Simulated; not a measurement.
## EuCuSn2: parallel and opposed starts

A self-consistent run ends on one state, which hangs on the start. Several orders of EuCuSn2 are therefore started and their energies compared.

Main program and level: unnamed code; PBE with U = 6 eV on Eu f; plane-wave spin-polarised DFT, collinear, default PAW files, self-consistent single point.

**1. The starting structure**

Symmetry: Cmcm, No. 63, orthorhombic system. Conventional cell: a = 4.517 Å, b = 19.220 Å, c = 4.510 Å, α = 90.00°, β = 90.00°, γ = 90.00°. Nearest to Eu lie 10 Sn at 3.42 to 3.68 Å and 4 Cu at 3.44 Å. Nearest to Cu lie 5 Sn at 2.53 to 2.69 Å and 4 Eu at 3.44 Å. Sn has 4 Cu at 2.67 to 2.69 Å and 4 Sn at 3.19 Å and 4 Eu at 3.53 to 3.55 Å nearest. Nearest to Sn lie 1 Cu at 2.53 Å and 2 Sn at 2.80 Å and 6 Eu at 3.42 to 3.68 Å. Farther neighbours are not listed.

**2. Order 1, typed as ferro ++**

A self-consistent run from these starting moments shows which magnetic state they lead to.

All moments start parallel, the simplest order.

Input file input.yaml:

```yaml
crystal:
  lattice:
    - [2.25828677, -9.61022463, 0.0]
    - [2.25828677, 9.61022463, 0.0]
    - [0.0, 0.0, 4.51001969]
  atoms:
    - { symbol: Eu, position: [0.60793767, 0.39206233, 0.75], spin: 7.0 }
    - { symbol: Eu, position: [0.39206233, 0.60793767, 0.25], spin: 7.0 }
    - { symbol: Cu, position: [0.17488715, 0.82511284, 0.25] }
    - { symbol: Cu, position: [0.82511284, 0.17488715, 0.75] }
    - { symbol: Sn, position: [0.24932, 0.75068, 0.75] }
    - { symbol: Sn, position: [0.75068, 0.24932, 0.25] }
    - { symbol: Sn, position: [0.04332241, 0.95667759, 0.25] }
    - { symbol: Sn, position: [0.95667759, 0.04332241, 0.75] }
magnetization:
  spin_polarized: true
kpoints:
  mp_grid: { grid: [8, 8, 8] }
hamiltonian:
  xc: pbe
  hubbard:
    sites: [{ species: Eu, l: f, u_eff: 6.0 }]
    projectors: ortho-atomic
scf:
  occupations: { method: fermi_dirac, width: 0.15 }
  lower_state_search: "off"
checkpoint:
  write: ground.run
  compress: false
  write_wavefunctions: false
  write_every: 100000
output:
  write_density: true
  write_potential: true
  elf: true
  volumetric_format: npy
```

Run with:

```sh
$ dft run input.yaml --threads 4 --pin off --max-ram 8192MiB --backend cpu --events-out ev --progress --plain --runs-dir out
```

Numbers of over 12 decimals in the logs are rounded to 6 here.

Log:

```text
basis.fft_grid_basis auto: the FFT boxes are laid along the combinations [[1, 1, 0], [0, 1, 0], [0, 0, 1]] of the cell's own vectors, 4.517, 9.872 and 4.510 Å long. The dense box has 32×72×32 points. Along the cell's own vectors, as sized, it would have 72×72×32, 2.25 times as many. Of the 8 symmetry operations that the crystal satisfies within crystal.symmetry.tolerance (time reversal apart; of a slab, those that ke [...]
band count auto-derived: 88, from the close of a first SCF at 86 (N_el = 128.0; filled up to band 64; 86 by the electrons, moments and atoms)
Engine: dft, aarch64-unknown-linux-gnu
Pseudopotentials: kind: paw
Pseudopotential: Eu, paw, valence charge 17, recommended cutoff 420 eV (normal), Eu.paw
Pseudopotential: Cu, paw, valence charge 19, recommended cutoff 420 eV (normal), Cu.paw
Pseudopotential: Sn, paw, valence charge 14, recommended cutoff 420 eV (normal), Sn.paw
Functional definition: PBE
  parameter kappa = 0.804
  parameter beta = 0.066725
  exchange = pbe_x(kappa = kappa, mu = beta*pi^2/3)
  correlation = pbe_c(beta = beta)
Crystal: 8 atoms, lattice volume = 195.759 Å³
Basis set: ecut = 420 eV, 3829 PW (Γ), FFT grids on a1+a2, a2, a3
Bands: 86, of which v1, the nominal top of the filled ones, is band 64 counted from 1 (63 counted from 0)
Symmetry: 8 space group operations
Space group: Cmcm (ITA 63), of the structure as read, at distance tolerance 5.8e-5 Å
Magnetic group: BNS 63.457 (UNI 555), of the structure as read, at distance tolerance 5.8e-5 Å
k-points: 105 of 512
Non-local potential: Eu, projectors of the file, l = 0: 3, l = 1: 2, l = 2: 2, l = 3: 3
Non-local potential: Cu, projectors of the file, l = 0: 3, l = 1: 2, l = 2: 3, l = 3: 1
Non-local potential: Sn, projectors of the file, l = 0: 2, l = 1: 2, l = 2: 2, l = 3: 2
PAW form: soft (Blöchl's): semilocal exchange-correlation on the pseudo side does not see the compensation charge
PAW one-centre angular grid: Eu, 590 points (default); XC on 64 Gauss nodes
PAW one-centre angular grid: Cu, 590 points (default); XC on 64 Gauss nodes
PAW one-centre angular grid: Sn, 590 points (default); XC on 64 Gauss nodes
Initial density: superposition of atomic densities (chi_scale 0.1, normalization cell)
Starting moments: Σ|m| = 14 μB on 2 of 8 sites
Initial wavefunctions: pseudopotential atomic-orbital guess
Functional: x = pbe(κ = 0.804, μ = 0.219515), c = pbe(β = 0.066725)
SCF iter   1: F=—  HF=-54883.484979 eV  |F-HF|=—  |Δ(HF+E_count)|=         —  Δρ=2.29e-1 (↑2.29e-1 ↓1.79e-1)  dr2=5.92e1  dr2_m=5.97e1  M=14.860 μB ∫|m|=15.410 μB  β_m=1.00  ethr=3.10e-3  ⟨swp⟩=6.3  Hψ=68186  notcnv=0
preconditioner: auto → Kerker (q_TF=auto, 2.542 Å⁻¹)  [metal: Δε(μ)=0.008 eV  Ē_g=15.026 eV  σ=0.150 eV  W_gap=0.01  n_scr=48 (ndim 8)  ℏωp=27.6 eV  f_vac=0.000  D(μ)=3.89/eV (n_scr^D=18)]
spin=Collinear: Kerker preconditioning applied to the charge; magnetization (m = ρ↑ − ρ↓) channel mixes plain (no charge-response kernel on spin).
SCF iter   2: F=—  HF=-54869.691699 eV  |F-HF|=—  |Δ(HF+E_count)|=    1.38e1  Δρ=5.61e-2 (↑5.61e-2 ↓3.83e-2)  dr2=7.08e0  dr2_m=1.18e0  M=14.335 μB ∫|m|=14.640 μB  β_m=1.00  ethr=3.10e-3  ⟨swp⟩=4.1  Hψ=54008  notcnv=0  defer=52
SCF iter   3: F=—  HF=-54872.026691 eV  |F-HF|=—  |Δ(HF+E_count)|=    2.33e0  Δρ=2.09e-2 (↑2.09e-2 ↓8.14e-3)  dr2=1.40e0  dr2_m=1.47e-1  M=14.229 μB ∫|m|=14.487 μB  β_m=1.00  ethr=3.10e-3  ⟨swp⟩=2.4  Hψ=37571  notcnv=0  defer=1442
SCF iter   4: F=—  HF=-54877.381544 eV  |F-HF|=—  |Δ(HF+E_count)|=    5.35e0  Δρ=1.14e-2 (↑1.14e-2 ↓1.09e-2)  dr2=7.21e-1  dr2_m=1.51e-2  M=14.154 μB ∫|m|=14.376 μB  β_m=1.00  ethr=1.09e-3  ⟨swp⟩=3.0  Hψ=37969  notcnv=0  defer=1289
SCF iter   5: F=—  HF=-54880.651024 eV  |F-HF|=—  |Δ(HF+E_count)|=    3.27e0  Δρ=6.38e-3 (↑6.33e-3 ↓6.38e-3)  dr2=2.07e-1  dr2_m=2.72e-3  M=14.163 μB ∫|m|=14.367 μB  β_m=0.30  ethr=5.63e-4  ⟨swp⟩=2.5  Hψ=33987  notcnv=0  defer=1305
Mixer restart at iter 5: flushing history
spin-set hold released at iteration 5 (site moments contracting): the magnetisation degrees of freedom join the quasi-Newton model from the next iteration; the mixer history was flushed
SCF iter   6: F=—  HF=-54881.777048 eV  |F-HF|=—  |Δ(HF+E_count)|=    1.13e0  Δρ=3.25e-3 (↑2.16e-3 ↓3.25e-3)  dr2=5.14e-2  dr2_m=4.96e-3  M=14.162 μB ∫|m|=14.364 μB  β_m=0.61  ethr=1.62e-4  ⟨swp⟩=2.0  Hψ=33981  notcnv=0  defer=1299
SCF iter   7: F=—  HF=-54883.399192 eV  |F-HF|=—  |Δ(HF+E_count)|=    1.62e0  Δρ=1.61e-2 (↑1.61e-2 ↓1.56e-2)  dr2=1.21e0  dr2_m=1.30e-2  M=14.146 μB ∫|m|=14.333 μB  β_m=0.45  ethr=4.01e-5  ⟨swp⟩=3.1  Hψ=38925  notcnv=0  defer=1310
SCF iter   8: F=—  HF=-54883.146659 eV  |F-HF|=—  |Δ(HF+E_count)|=   2.53e-1  Δρ=2.41e-3 (↑2.41e-3 ↓1.63e-3)  dr2=6.28e-3  dr2_m=6.37e-3  M=14.152 μB ∫|m|=14.343 μB  β_m=0.72  ethr=4.01e-5  ⟨swp⟩=3.0  Hψ=38501  notcnv=0  defer=1321
SCF iter   9: F=—  HF=-54883.150592 eV  |F-HF|=—  |Δ(HF+E_count)|=   3.93e-3  Δρ=5.76e-4 (↑4.77e-4 ↓5.76e-4)  dr2=2.66e-3  dr2_m=5.88e-5  M=14.158 μB ∫|m|=14.351 μB  β_m=0.69  ethr=4.91e-6  ⟨swp⟩=2.0  Hψ=25273  notcnv=0  defer=1321
[...]
SCF iter  11: F=—  HF=-54883.150401 eV  |F-HF|=—  |Δ(HF+E_count)|=   2.66e-5  Δρ=2.49e-4 (↑2.47e-4 ↓2.49e-4)  dr2=3.74e-4  dr2_m=4.63e-7  M=14.157 μB ∫|m|=14.350 μB  β_m=0.86  ethr=8.43e-7  ⟨swp⟩=1.6  Hψ=18291  notcnv=0  defer=1321
SCF iter  12: F=—  HF=-54883.150375 eV  |F-HF|=—  |Δ(HF+E_count)|=   2.55e-5  Δρ=9.29e-5 (↑9.28e-5 ↓9.29e-5)  dr2=8.26e-5  dr2_m=8.76e-9  M=14.158 μB ∫|m|=14.351 μB  β_m=0.93  ethr=2.92e-7  ⟨swp⟩=2.0  Hψ=20768  notcnv=0  defer=1321
SCF iter  13: F=—  HF=-54883.150505 eV  |F-HF|=—  |Δ(HF+E_count)|=   1.29e-4  Δρ=2.15e-5 (↑2.02e-5 ↓2.15e-5)  dr2=8.02e-6  dr2_m=7.73e-9  M=14.158 μB ∫|m|=14.352 μB  β_m=0.80  ethr=6.46e-8  ⟨swp⟩=1.3  Hψ=17404  notcnv=0  defer=1321
SCF iter  14: F=—  HF=-54883.150503 eV  |F-HF|=—  |Δ(HF+E_count)|=   1.82e-6  Δρ=1.06e-5 (↑1.05e-5 ↓1.06e-5)  dr2=1.18e-6  dr2_m=6.98e-9  M=14.158 μB ∫|m|=14.352 μB  β_m=0.90  ethr=6.26e-9  ⟨swp⟩=2.0  Hψ=26058  notcnv=0  defer=1321
SCF iter  15: F=—  HF=-54883.150503 eV  |F-HF|=—  |Δ(HF+E_count)|=   1.25e-7  Δρ=3.71e-6 (↑3.71e-6 ↓3.71e-6)  dr2=2.38e-7  dr2_m=1.40e-10  M=14.158 μB ∫|m|=14.352 μB  β_m=0.95  ethr=9.19e-10  ⟨swp⟩=2.3  Hψ=21510  notcnv=0  defer=1321
SCF iter  16: F=-54883.150503 eV  HF=-54883.150503 eV  |F-HF|=5.19e-8  |Δ(HF+E_count)|=   1.95e-8  Δρ=2.28e-6 (↑2.25e-6 ↓2.28e-6)  dr2=5.34e-8  dr2_m=3.58e-11  M=14.158 μB ∫|m|=14.352 μB  ethr=7.81e-11  ⟨swp⟩=11.7  Hψ=74360  notcnv=0
SCF 1, on 86 bands, converged in 16 iterations: F = -54883.150503 eV; the run's SCF on all bands comes behind
  greatest PAW one-centre occupation: 1.000 electrons in one spin orbital (limit 2), on the Cu atom at site 3 (counted from 0), in its partial waves of l = 0
The result of the SCF on 86 bands, without forces or a stress, told ahead of the SCF on all bands, whose result is the run's:
SCF converged after 16 iterations
Magnetization: 14.1578 μB (71.0789 up, 56.9211 down)
Absolute magnetization: 14.3573 μB (∫|ρ↑−ρ↓|, with the PAW one-centre terms)
Spin contamination: 0.1587 ħ² per cell (⟨S²⟩ above its minimum at these occupations)
Per-site moments (μB) at R_I (Å): [(6.961410, 1.412614), (6.961410, 1.412614), (-0.00517885, 1.043103), (-0.00517885, 1.043103), (-0.0091881, 1.101597), (-0.0091881, 1.101597), (-0.00955925, 1.043103), (-0.00955925, 1.043103)]
Free energy (F): -54883.150503 eV
Harris-Foulkes:  -54883.150503 eV  (|F-HF|=5.19e-8)
Internal energy: -54882.943947 eV  (E = F + TS)
E sigma→0 (E₀):  -54883.047225 eV
Entropy (-TS):   -0.206556 eV (-25.819 meV/atom)
Fermi energy:    11.949974 eV
--- Per-component energies (eV) ---
  E_band       = -1174.976722
  E_kinetic    = 2052.343052
  E_local      = -18962.575688  (includes V_loc(G=0)·N_el)
  E_nonlocal   = 1615.542185
  E_hartree    = 8987.885678
  E_xc         = -2062.402230
  E_vxc        = -1020.304300  (∫ρ·V_xc dr)
  E_hubbard    = 0.321761  (on-site DFT+U / exact-exchange correction)
  E_vhub       = -41.112668  (the Hubbard potential's part of the band-sum identity)
  E_paw        = -32663.896702  (= ΣΔE_a)
  E_vpaw       = -2794.612989  (= ΣTr[D̂ρ^β])
  E_aug_tail   = 0.000547  (compensation charges beyond the density's cutoff)
  E_ewald      = -13850.162550
  E_smearing   = -0.206556  (= −TS)
  E_closure    = -0.000000  (closes the sum)
  Σ components = -54883.150503   (vs F -54883.150503, Δ=0.00e0)
--- Band table (eV; the first three rows and the last of 210) ---
  k-point 0 ↑: bands = [... 60 lower, 10.0359, 10.0518, 10.0643, 10.0704, 10.2054, 10.3226, 10.4049, 10.4160, ... 18 higher]
  k-point 1 ↑: bands = [... 60 lower, 10.0268, 10.0469, 10.0521, 10.0685, 10.1074, 10.1207, 10.4463, 10.6108, ... 18 higher]
  k-point 2 ↑: bands = [... 60 lower, 10.0318, 10.0319, 10.0357, 10.0388, 10.0596, 10.2177, 10.5802, 10.7685, ... 18 higher]
  k-point 104 ↓: bands = [... 60 lower, 14.3509, 14.3509, 15.4129, 15.4129, 16.1685, 16.1685, 16.3500, 16.3500, ... 18 higher]
Bands: 88, of which v1, the nominal top of the filled ones, is band 64 counted from 1 (63 counted from 0)
Initial density: handed on by an earlier stage of this run
Starting moments: Σ|m| = 14 μB on 2 of 8 sites; this step starts from the density that it was given
iter 1 solved again at ethr=1.59e-7 eV; its pass at ethr=3.10e-3 eV (dr2=2.04e-4 eV) is discarded
SCF iter   1: F=—  HF=-54883.150366 eV  |F-HF|=—  |Δ(HF+E_count)|=         —  Δρ=2.34e-6 (↑2.15e-6 ↓2.34e-6)  dr2=5.12e-8  dr2_m=8.45e-11  M=14.158 μB ∫|m|=14.352 μB  β_m=0.30  ethr=1.59e-7  ⟨swp⟩=3.9  Hψ=136111  notcnv=0
eigensolver tolerance schedule: the retry pair's looser diagonalisation over-reported the residual by 3983.15 of it (diagonalisation noise at 0.26 of the residual, at the tolerance the schedule requests for it); recorded, not acted on — ethr = c·dr2/N_el stays at c = 1.0e-1
preconditioner: auto → Kerker (q_TF=auto, 2.542 Å⁻¹)  [metal: Δε(μ)=0.008 eV  Ē_g=16.629 eV  σ=0.150 eV  W_gap=0.01  n_scr=48 (ndim 8)  ℏωp=27.6 eV  f_vac=0.000  D(μ)=2.74/eV (n_scr^D=14)]
spin=Collinear: Kerker preconditioning applied to the charge; magnetization (m = ρ↑ − ρ↓) channel mixes plain (no charge-response kernel on spin).
SCF iter   2: F=—  HF=-54883.150503 eV  |F-HF|=—  |Δ(HF+E_count)|=   1.37e-4  Δρ=9.10e-7 (↑9.10e-7 ↓7.95e-7)  dr2=2.05e-8  dr2_m=8.64e-11  M=14.158 μB ∫|m|=14.352 μB  β_m=0.33  ethr=4.00e-11  ⟨swp⟩=9.2  Hψ=84951  notcnv=0
SCF iter   3: F=-54883.150503 eV  HF=-54883.150503 eV  |F-HF|=1.22e-8  |Δ(HF+E_count)|=   1.09e-9  Δρ=7.54e-7 (↑7.54e-7 ↓6.88e-7)  dr2=1.66e-8  dr2_m=5.37e-11  M=14.158 μB ∫|m|=14.352 μB  ethr=1.60e-11  ⟨swp⟩=1.2  Hψ=38200  notcnv=0
SCF 2 converged in 3 iterations: F = -54883.150503 eV  dr2 = 1.66e-8
SCF converged after 19 iterations (16 of them on 86 bands)
Magnetization: 14.1578 μB (71.0789 up, 56.9211 down)
Absolute magnetization: 14.3573 μB (∫|ρ↑−ρ↓|, with the PAW one-centre terms)
Spin contamination: 0.1587 ħ² per cell (⟨S²⟩ above its minimum at these occupations)
Per-site moments (μB) at R_I (Å): [(6.961412, 1.412614), (6.961412, 1.412614), (-0.00517898, 1.043103), (-0.00517898, 1.043103), (-0.00918813, 1.101597), (-0.00918813, 1.101597), (-0.00955942, 1.043103), (-0.00955942, 1.043103)]
Free energy (F): -54883.150503 eV
Harris-Foulkes:  -54883.150503 eV  (|F-HF|=1.22e-8)
Internal energy: -54882.943947 eV  (E = F + TS)
E sigma→0 (E₀):  -54883.047225 eV
Entropy (-TS):   -0.206556 eV (-25.819 meV/atom)
Fermi energy:    11.949982 eV
--- Per-component energies (eV) ---
  E_band       = -1174.973437
  E_kinetic    = 2052.343933
  E_local      = -18962.558819  (includes V_loc(G=0)·N_el)
  E_nonlocal   = 1615.540648
  E_hartree    = 8987.869919
  E_xc         = -2062.402685
  E_vxc        = -1020.304900  (∫ρ·V_xc dr)
  E_hubbard    = 0.321751  (on-site DFT+U / exact-exchange correction)
  E_vhub       = -41.112692  (the Hubbard potential's part of the band-sum identity)
  E_paw        = -32663.896692  (= ΣΔE_a)
  E_vpaw       = -2794.613170  (= ΣTr[D̂ρ^β])
  E_aug_tail   = 0.000547  (compensation charges beyond the density's cutoff)
  E_ewald      = -13850.162550
  E_smearing   = -0.206556  (= −TS)
  E_closure    = -0.000000  (closes the sum)
  Σ components = -54883.150503   (vs F -54883.150503, Δ=0.00e0)
--- Band table (eV; the first three rows and the last of 210) ---
  k-point 0 ↑: bands = [... 60 lower, 10.0359, 10.0517, 10.0643, 10.0703, 10.2054, 10.3226, 10.4049, 10.4160, ... 20 higher]
  k-point 1 ↑: bands = [... 60 lower, 10.0267, 10.0468, 10.0521, 10.0685, 10.1074, 10.1206, 10.4463, 10.6108, ... 20 higher]
  k-point 2 ↑: bands = [... 60 lower, 10.0317, 10.0319, 10.0357, 10.0387, 10.0596, 10.2177, 10.5802, 10.7685, ... 20 higher]
  k-point 104 ↓: bands = [... 60 lower, 14.3509, 14.3509, 15.4129, 15.4129, 16.1685, 16.1685, 16.3500, 16.3500, ... 20 higher]
Occupation matrices written to <dir>
```

Elapsed: 2.8 min, on 4 threads of Arm Neoverse V1, shared host; peak memory 2.9 GiB.

Reading the cycles: dr2 is the Hartree energy of the density residual (eV), the measure of convergence; HF is the Harris–Foulkes estimate of the energy, which meets the free energy F at convergence.

Site moment by atom:

```csv
atom,site moment (μB)
Eu1,6.96
Eu2,6.96
Cu3,-0.01
Cu4,-0.01
Sn5,-0.01
Sn6,-0.01
Sn7,-0.01
Sn8,-0.01
```

The run ends ferromagnetic, with moments up to 6.96 μB.

Spin density in the bc plane of the conventional cell at fractional x = 0.000, with atoms of Eu and Cu and Sn within 0.2 Å of it.

Ten even steps from '0' (0 e/Å³) to '9' (14 e/Å³), each cell a mean:
```
00000000000000000000000000000000000000000000
00000000000000000000001310000000000000000000
00000000000000000000004950000000000000000000
00000000000000000000003730000000000000000000
00000000000000000000000100000000000000000000
00000000000000000000000000000000000000000000
00000000000000000000000000000000000000000000
00000000000220000000000000000000000000000000
00000000001792000000000000000000000000000000
00000000001561000000000000000000000000000000
00000000000010000000000000000000000000000000
00000000000000000000000000000000000000000000
```
Columns run along b (16.0 Å, from fractional 0.17 to 1.00 of the cell), rows up along c (4.5 Å), edges of the conventional cell, whose origin can differ from the input's. Atoms in or near the plane, at fractional coordinates: Eu at (0.39, 0.25), Eu at (0.61, 0.75), Cu at (0.83, 0.75), Cu at (0.17, 0.25), Sn at (0.75, 0.25), Sn at (0.25, 0.75), Sn at (0.96, 0.75).

Valence density in the bc plane of the conventional cell at fractional x = 0.000, with atoms of Eu and Cu and Sn within 0.2 Å of it. It is the smooth field of the valence electrons, not physical close to the nuclei.

Values in e/Å³, 7 rows by 16 columns, each cell a mean:
```
 0  0  0  0  1  1  0  0  0  0  0  2  1  0  0  1
 0  0  0  0  7  5  0  0  0  0  0  8  5  0  0 11
 0  0  0  0  3  2  0  0  0  0  0  3  2  0  0  3
 0  0  0  0  0  0  0  1  0  0  0  0  0  0  0  0
 4  3  1 14  1  0  0  6  2  0  0  0  0  0  6  1
 6  4  1 23  1  0  1  8  2  0  0  0  0  1  8  2
 1  1  0  1  0  0  0  1  0  0  0  0  0  0  1  0
```
Columns run along b (16.0 Å, from fractional 0.00 to 0.83 of the cell), rows up along c (4.5 Å), edges of the conventional cell, whose origin can differ from the input's. Atoms in or near the plane, at fractional coordinates: Eu at (0.39, 0.25), Eu at (0.61, 0.75), Cu at (0.83, 0.75), Cu at (0.17, 0.25), Sn at (0.75, 0.25), Sn at (0.25, 0.75), Sn at (0.04, 0.25).

ELF in the bc plane of the conventional cell at fractional x = 0.000, with atoms of Eu and Cu and Sn within 0.2 Å of it. It is the smooth field of the valence electrons, not physical close to the nuclei.

Ten even steps from '0' (0.01) to '9' (0.78), each cell a mean:
```
45433345310110011110157885112334322223554334
65321134531001122100389898411233224422442112
65300024642111232201596269510122248832431001
65310034642111222201597479510122237732441001
55432245521000112100279997211233223323543223
34443344211231001110135653123434432223554445
22344332126887310111101110244433445433344556
43223210159889720122210001454311245542123454
97322210279428830123321113554100135642111343
85222210279659830122221112554200145642112344
32233321148999510122110001354322345532233455
22344443114664200111012321134433444333454455
```
Columns run along b (16.0 Å, from fractional 0.17 to 1.00 of the cell), rows up along c (4.5 Å), edges of the conventional cell, whose origin can differ from the input's. Atoms in or near the plane, at fractional coordinates: Eu at (0.39, 0.25), Eu at (0.61, 0.75), Cu at (0.83, 0.75), Cu at (0.17, 0.25), Sn at (0.75, 0.25), Sn at (0.25, 0.75), Sn at (0.96, 0.75).

(Continued in part 2 of 2.)

[Logs and program files are shortened in this print: banners, set-up blocks, solver, clock and traceback lines can be left out without a mark of their own.]

[Logs are printed without paths, hosts, clocks, repeated set-up lines and the standing remarks that a program may print on its own settings, such as how far it seeks lower states.]

[Hosts, paths, dates, database ids (printed as entryN), source tags and the programs' standing remarks are cut or masked in the printed files.]

[Where a cell is said to come from a database of computed structures, the database is the Materials Project.]
